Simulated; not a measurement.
# Tc of NaBi (P4/mmm) from its phonons, part 3 of 3

Each step names its level of theory.

So far, log mean phonon energy ħω_log (meV): step 2 (electron–phonon run: PseudoDojo files, PBEsol PseudoDojo norm-conserving) 5.65; step 3 (coupling and resistivity: finite displacements, PBEsol) 5.62.

## Step 4: Electron–phonon run: spin–orbit coupling

Spin–orbit coupling splits bands near the Fermi level of heavy elements; the run uses the base functional.

This step: DFT PBEsol, spin-orbit coupling, plane waves, PAW.

Input file input.yaml:

```yaml
crystal:
  lattice:
    - [3.3814033219, 0.0, 0.0]
    - [0.0, 3.3814033219, 0.0]
    - [0.0, 0.0, 4.8413209225]
  atoms:
    - { symbol: Na, position: [0.5, 0.5, 0.5] }
    - { symbol: Bi, position: [0.0, 0.0, 0.0] }
kpoints:
  mp_grid: { grid: [6, 6, 4] }
hamiltonian:
  xc: pbesol
  pseudopotentials: { kind: paw_fr }
scf:
  occupations: { method: methfessel_paxton, width: 0.2 }
output:
  eigenvalues: true
magnetization:
  noncollinear: true
  spin_orbit: true
phonons:
  method: dfpt
  qmesh: [2, 2, 2]
  temperatures: { t_max: 1000, t_step: 50 }
  qpath:
    path:
      - [[0.0, 0.0, 0.0], [0.0, 0.5, 0.0], [0.5, 0.5, 0.0], [0.0, 0.0, 0.0], [0.0, 0.0, 0.5], [0.0, 0.5, 0.5], [0.5, 0.5, 0.5], [0.0, 0.0, 0.5]]
      - [[0.0, 0.5, 0.0], [0.0, 0.5, 0.5]]
      - [[0.5, 0.5, 0.0], [0.5, 0.5, 0.5]]
    npoints: 10
  electrical_resistivity:
    mesh: [12, 12, 8]
    temperatures: [20.0, 50.0, 80.0, 100.0, 150.0, 200.0, 273.0, 300.0, 400.0, 500.0, 600.0, 800.0]
  superconductivity: { mesh: [12, 12, 8], eliashberg_equations: false }
```

On the command line:

```bash
> dft run input.yaml --threads 4 --pin off --max-ram 10240MiB --backend cpu --events-out ev --progress --plain --runs-dir out
```

Numbers of over 12 decimals in the logs are rounded to 6 here.

Output:

```text
[...]
non-collinear run that drives no moment, with spin-orbit: no starting moment large enough to seed its density (crystal.atoms[].spin), no starting occupations that ask for one, no magnetisation constraint and no magnetic field, so the semilocal B_xc is pinned to zero
Crystal: 2 atoms, lattice volume = 55.355 Å³
Basis set: ecut = 420 eV, 1065 PW (Γ), exchange–correlation on 48×48×72 points (8 copies of the dense FFT grid, shifted against one another)
Bands: 32, of which v1, the nominal top of the filled ones, is band 24 counted from 1 (23 counted from 0)
Symmetry: 16 space group operations + 16 with time reversal
k-points: 30 of 144
Projection manifold: j_resolved (fully-relativistic pseudo-atomic orbitals)
[...]
SCF iter   1: F=—  HF=-13759.996299 eV  |F-HF|=—  |Δ(HF+E_count)|=         —  Δρ=4.06e-2  dr2=1.33e0  dr2_m=0.00e0 (ungated)  ethr=3.10e-3  |M|=0.00e0 ∫|m|=0.00e0 μB  |m|>n=0.0e0 m-floor=0.0e0 τ_xc=0.0e0  β_m=0.30  ⟨swp⟩=9.1  Hψ=2710  notcnv=0
[...]
SCF iter   2: F=—  HF=-13759.491732 eV  |F-HF|=—  |Δ(HF+E_count)|=   5.05e-1  S|Δr|=    0.00e0  Δρ=1.84e-2  dr2=1.90e-1  dr2_m=0.00e0 (ungated)  ethr=3.10e-3  |M|=0.00e0 ∫|m|=0.00e0 μB  |m|>n=0.0e0 m-floor=0.0e0 τ_xc=0.0e0  β_m=0.38  ⟨swp⟩=3.6  Hψ=1040  notcnv=0  defer=86
[...]
spin=Noncollinear: Kerker preconditioning applied to the charge; magnetization (m_x, m_y, m_z) channels mix plain (no charge-response kernel on spin).
SCF iter   3: F=—  HF=-13759.424748 eV  |F-HF|=—  |Δ(HF+E_count)|=   6.70e-2  S|Δr|=    0.00e0  Δρ=6.93e-3  dr2=2.81e-2  dr2_m=0.00e0 (ungated)  ethr=7.92e-4  |M|=0.00e0 ∫|m|=0.00e0 μB  |m|>n=0.0e0 m-floor=0.0e0 τ_xc=0.0e0  β_m=0.69  ⟨swp⟩=2.0  Hψ=843  notcnv=0  defer=86
[...]
SCF iter  12: F=-13759.420586 eV  HF=-13759.420586 eV  |F-HF|=1.09e-11  |Δ(HF+E_count)|=  1.27e-11  S|Δr|=    0.00e0  Δρ=5.36e-8  dr2=3.24e-12  dr2_m=0.00e0 (ungated)  ethr=1.00e-12  |M|=0.00e0 ∫|m|=0.00e0 μB  |m|>n=0.0e0 m-floor=0.0e0 τ_xc=0.0e0  ⟨swp⟩=12.8  Hψ=2493  notcnv=0
SCF 1 converged in 12 iterations: F = -13759.420586 eV  dr2 = 3.24e-12
[...]
Projection manifold: j_resolved (fully-relativistic pseudo-atomic orbitals)
[...]
SCF iter   5: F=-13759.420586 eV  HF=-13759.420586 eV  |F-HF|=9.09e-12  |Δ(HF+E_count)|=  9.09e-12  S|Δr|=    0.00e0  Δρ=7.71e-8  dr2=2.58e-12  dr2_m=0.00e0 (ungated)  ethr=1.00e-12  |M|=0.00e0 ∫|m|=0.00e0 μB  |m|>n=0.0e0 m-floor=0.0e0 τ_xc=0.0e0  ⟨swp⟩=4.3  Hψ=1295  notcnv=0
SCF 2 converged in 5 iterations: F = -13759.420586 eV  dr2 = 2.58e-12
[...]
Projection manifold: j_resolved (fully-relativistic pseudo-atomic orbitals)
SCF iter   1: F=—  HF=-13759.996299 eV  |F-HF|=—  |Δ(HF+E_count)|=         —  Δρ=4.06e-2  dr2=1.33e0  dr2_m=0.00e0 (ungated)  ethr=3.10e-3  |M|=0.00e0 ∫|m|=0.00e0 μB  |m|>n=0.0e0 m-floor=0.0e0 τ_xc=0.0e0  β_m=0.30  ⟨swp⟩=9.1  Hψ=2710  notcnv=0
[...]
SCF iter  12: F=-13759.420586 eV  HF=-13759.420586 eV  |F-HF|=7.28e-12  |Δ(HF+E_count)|=  1.27e-11  S|Δr|=    0.00e0  Δρ=5.34e-8  dr2=3.26e-12  dr2_m=0.00e0 (ungated)  ethr=1.00e-12  |M|=0.00e0 ∫|m|=0.00e0 μB  |m|>n=0.0e0 m-floor=0.0e0 τ_xc=0.0e0  ⟨swp⟩=2.4  Hψ=973  notcnv=0
SCF 3 converged in 12 iterations: F = -13759.420586 eV  dr2 = 3.26e-12
[...]
SCF converged after 12 iterations
[...]
Magnetization: |M| = 0.0000 μB,  M = (+0.0000, +0.0000, +0.0000) μB
Absolute magnetization: 0.0000 μB (∫|m|)
  site 0: m = (+0.0000, +0.0000, +0.0000) μB, |m| = 0.0000 μB  (R = 1.39 Å)
  site 1: m = (+0.0000, +0.0000, +0.0000) μB, |m| = 0.0000 μB  (R = 1.39 Å)
Free energy (F): -13759.420586 eV
[...]
Internal energy: -13759.409361 eV  (E = F + TS)
E sigma→0 (E₀):  -13759.417779 eV
Entropy (-TS):   -0.011225 eV (-5.612 meV/atom)
Fermi energy:    7.907380 eV
[...]
--- Band table (eV; the first three rows and the last of 30) ---
  k-point 0: bands = [... 20 lower, 5.5630, 5.5630, 8.2883, 8.2883, 10.0227, 10.0227, 11.6909, 11.6909, ... 4 higher]
  k-point 1: bands = [... 20 lower, 4.2491, 4.2491, 9.6299, 9.6299, 11.0940, 11.0940, 11.8000, 11.8000, ... 4 higher]
  k-point 2: bands = [... 20 lower, 3.4563, 3.4563, 9.8422, 9.8422, 11.9190, 11.9190, 14.2153, 14.2153, ... 4 higher]
  k-point 29: bands = [... 20 lower, 4.5483, 4.5483, 6.0826, 6.0826, 7.8358, 7.8358, 10.9195, 10.9195, ... 4 higher]
[...]
ASR residual: 4.162e-5 → 0.000e0 eV/Å²; symmetrization residual: 1.625e-7 eV/Å²
  ASR residual per site (eV/Å²): 9.48e-6 4.16e-5
  Γ frequencies (cm⁻¹): 0.00 0.00 0.00 99.77 99.77 157.66
--- Phonons (arbitrary-q DFPT): 6 irreducible q on the 2×2×2 mesh ---
[...]
interpolated dispersion: 93 rows × 6 modes
[...]
--- Electrical resistivity: potentials and phonons of a 2×2×2 supercell ---
[...]
at the Fermi level of each mesh (of a tensor a third of its trace):
[...]
12×12×8                     0.3330              5.7944    0.7545    0.8789           5.503
          6×6×4                     0.3858              6.0610    0.7015    0.8798           5.280
  resistivity on the deck's mesh, µΩ·cm:
[...]
20.00      1.2961e0              no     5.2125e-1     5.2125e-1      2.8458e0        1.6541e0          1.2608e0
     50.00      7.1663e0              no      3.3552e0      3.3552e0      1.4789e1        7.6869e0          6.6307e0
     80.00      1.2762e1              no      5.9982e0      5.9982e0      2.6289e1        1.3535e1          1.1835e1
    100.00      1.6359e1              no      7.6828e0      7.6828e0      3.3711e1        1.7313e1          1.5192e1
    150.00      2.5144e1              no      1.1774e1      1.1774e1      5.1883e1        2.6519e1          2.3390e1
    200.00      3.3744e1              no      1.5784e1      1.5784e1      6.9666e1        3.5560e1          3.1413e1
    273.00      4.6204e1              no      2.1611e1      2.1611e1      9.5389e1        4.8677e1          4.3035e1
    300.00      5.0799e1              no      2.3767e1      2.3767e1      1.0486e2        5.3525e1          4.7321e1
    400.00      6.7855e1              no      3.1797e1      3.1797e1      1.3997e2        7.1496e1          6.3241e1
    500.00      8.4894e1              no      3.9860e1      3.9860e1      1.7496e2        8.9484e1          7.9150e1
    600.00      1.0192e2              no      4.7937e1      4.7937e1      2.0989e2        1.0746e2          9.5057e1
    800.00      1.3604e2              no      6.4166e1      6.4166e1      2.7978e2        1.4348e2          1.2696e2
[...]
not converged in the mesh (λ; the resistivity at 20 K by 10.71 %; the resistivity at 50 K by 14.48 %; the resistivity at 80 K by 13.97 %; the resistivity at 100 K by 12.98 %; the resistivity at 150 K by 9.95 %; the resistivity at 200 K by 7.16 %; the resistivity at 273 K by 4.20 %; the resistivity at 300 K by 3.52 %; the resistivity at 400 K by 2.71 %; the resistivity at 500 K by 3.70 %; the resistivity at 600 K by [...]
  vibrations of 8 cells: unjudged by the run; compare a larger repeat
[...]
--- Superconductivity: potentials and phonons of a 2×2×2 supercell ---
  pairing by harmonic phonons, in the closed forms alone; spin fluctuations are left out
           mesh         λ    ħω_log (meV)  μ* declared at (meV)
        12×12×8    0.7545           5.503                6.266
          6×6×4    0.7015           5.280                6.068
  λ by the species' shares of the modes' patterns: Na 0.0421, Bi 0.7124
[...]
0.08      3.035         3.170             -             -             -             -              -
      0.10      2.643         2.750             -             -             -             -              -
      0.12      2.269         2.354             -             -             -             -              -
      0.13      2.090         2.165             -             -             -             -              -
      0.14      1.917         1.982             -             -             -             -              -
      0.16      1.589         1.639             -             -             -             -              -
      0.20      1.016         1.044             -             -             -             -              -
[...]
vibrations of 8 cells: unjudged by the run; compare a larger repeat
[...]
```

It took 2.9 min on 4 threads of Arm Neoverse V2, shared host; peak memory 0.88 GiB.

This step gave:

| Item | Value |
| --- | --- |
| zero point energy | 0.03287 eV/cell |
| highest frequency, solved or plainly interpolated | 171.2 cm⁻¹ |
| Debye temperature (second moment) | 188 K |
| resistivity at 300 K | 50.8 μΩ cm, mean of the axes |
| coupling constant λ | 0.7545 |
| density of states at the Fermi level | 0.333 states/eV a spin and cell |
| log mean phonon energy ħω_log | 5.503 meV |
| transport coupling constant λ_tr | 1.039, 1.039, 0.5596 (xx, yy, zz) |
| Drude plasma energy | 6.867, 6.867, 2.531 eV (xx, yy, zz) |
| resistivity times mean free path | 11.96, 11.96, 51.69 × 10⁻¹⁶ Ω m² (xx, yy, zz) |
| second-moment phonon energy ħω₂ | 6.266 meV |
| coupling λ by branch | 0.226, 0.216, 0.287, 0.00645, 0.0109, 0.00823 (branches by rank of frequency) |

Transition temperatures:

```tsv
μ*	McMillan Tc (K)	Allen–Dynes Tc (K)
0.08	3.03	3.17
0.1	2.64	2.75
0.12	2.27	2.35
0.13	2.09	2.16
0.14	1.92	1.98
0.16	1.59	1.64
0.2	1.02	1.04
```

The Eliashberg function α²F has structure finer than the step of the table below, so its rows give means over 0.5 meV, whole bins alone (the curve runs from 0.083 to 21.1 meV). Peaks (meV: height): α²F 5.22: 0.918, 6.22: 0.889; α²F tr 5.22: 1.09, 6.22: 1.23.

Table of Eliashberg function α²F by phonon energy; means over each step:

```tsv
phonon energy (meV)	α²F	α²F tr
0.5	1.8e-5	1.7e-5
1.0	5.4e-4	2.1e-4
1.5	0.00324	0.00137
2.0	0.00778	0.00373
2.5	0.0151	0.00863
3.0	0.0265	0.0182
3.5	0.0709	0.0666
4.0	0.228	0.221
4.5	0.309	0.300
5.0	0.607	0.657
5.5	0.800	0.978
6.0	0.851	1.13
6.5	0.636	0.888
7.0	0.277	0.353
7.5	0.110	0.135
8.0	0.0120	0.0184
8.5	0	0
9.0	0	0
9.5	0	0
10.0	5.5e-6	5.5e-6
10.5	7.0e-4	5.1e-4
11.0	0.00306	0.00242
11.5	0.00514	0.00421
12.0	0.00788	0.00682
12.5	0.0133	0.0104
13.0	0.0119	0.00891
13.5	0.0108	0.00924
14.0	0.0129	0.0108
14.5	0.0146	0.0123
15.0	0.0133	0.0108
15.5	0.0127	0.0104
16.0	0.0148	0.0123
16.5	0.0204	0.0176
17.0	0.0395	0.0369
17.5	0.0559	0.0551
18.0	0.0473	0.0450
18.5	0.0288	0.0259
19.0	0.0273	0.0215
19.5	0.0293	0.0237
20.0	0.0244	0.0210
20.5	0.0222	0.0175
```

The Eliashberg function α²F by phonon energy; read off at these points:

```tsv
phonon energy (meV)	α²F	Na	Bi
1.0	4.6e-4	5.3e-5	4.1e-4
2.0	0.00768	6.6e-4	0.00701
3.0	0.0263	0.00186	0.0244
4.0	0.241	0.00414	0.237
5.0	0.594	0.00999	0.584
5.2	0.885	0.0131	0.872
6.0	0.838	0.0148	0.823
6.2	0.883	0.0168	0.866
6.4	0.796	0.0242	0.772
7.0	0.271	0.0103	0.261
8.0	0.00357	2.4e-5	0.00352
9.0	0	0	0
10.0	0	0	0
11.0	0.00306	0.00306	1.0e-4
12.0	0.00747	0.00717	2.9e-4
13.0	0.0124	0.0118	6.0e-4
14.0	0.0128	0.0124	4.0e-4
15.0	0.0125	0.0121	3.0e-4
16.0	0.0147	0.0145	3.0e-4
17.0	0.0430	0.0423	7.0e-4
17.7	0.0635	0.0611	0.00243
18.0	0.0458	0.0435	0.00238
19.0	0.0274	0.0269	5.0e-4
20.0	0.0242	0.0239	2.9e-4
21.0	0.0134	0.0134	8.3e-5
```

## Step 5: Results

```yaml
meshes: q 2×2×2, k 6×6×4, scattering 12×12×8
coupling_constant_lambda: 0.754
log_mean_phonon_energy_omega_log: 5.50 meV
allen_dynes_tc_at_mu_star_0p1: 2.75 K
allen_dynes_tc_at_mu_star_0p13: 2.16 K
```

In words: In the last run (PBEsol, spin–orbit coupling, q 2×2×2, k 6×6×4, scattering 12×12×8), with λ = 0.75 and ħω_log = 5.50 meV, Tc at μ* = 0.13 is 2.1 K by McMillan's formula and 2.2 K by Allen and Dynes's. Allen and Dynes's formula meets the measured 2 K at μ* near 0.14. Raising μ* from 0.10 to 0.16 lowers the Allen–Dynes value from 2.8 to 1.6 K. By the run's own test λ is not converged in the fine mesh: it moves by 7 % between the two finest. The run's transport test calls it not converged in the mesh; ρ(300 K) moves by 4 % in the component that moves most. λ of these runs moves by 2 to 7 % between their two finest meshes, and Tc by more, so small gaps between the runs or to the measured value rank nothing. These meshes are coarse. Over the runs, λ takes the values 0.688, 0.698 and 0.754, in the order shown. μ* is a typed number, phonons are harmonic, and spin fluctuations are left out; at μ* = 0.13 McMillan's formula turns 1 % in λ into about 2.6 % in Tc.

Comparison with the measured values:

| quantity | measured | Allen–Dynes, PBEsol, q 2×2×2, fine 12×12×8, PseudoDojo files | Allen–Dynes, PBEsol, q 2×2×2, fine 12×12×8, displacements | Allen–Dynes, PBEsol SOC, q 2×2×2, fine 12×12×8 |
| --- | --- | --- | --- | --- |
| superconducting transition temperature (μ* = 0.13) (kelvin) | 2 | 1.71 (-14.5 %) | 1.77 (-11.5 %) | 2.16 (+8.0 %) |

Measured values from arxiv:1502.03547 (2015).

Verdict: For the superconducting transition temperature, of the levels listed nearest comes Allen–Dynes, PBEsol SOC, q 2×2×2, fine 12×12×8 (+8.0 %, fair agreement) and farthest Allen–Dynes, PBEsol, q 2×2×2, fine 12×12×8, PseudoDojo files (-14.5 %, fair agreement). Limits of convergence are named above.

[Logs are printed without paths, hosts, clocks, repeated set-up lines and the standing remarks that a program may print on its own settings, such as how far it seeks lower states.]

[Hosts, paths, dates, database ids (printed as entryN), source tags and the programs' standing remarks are cut or masked in the printed files.]
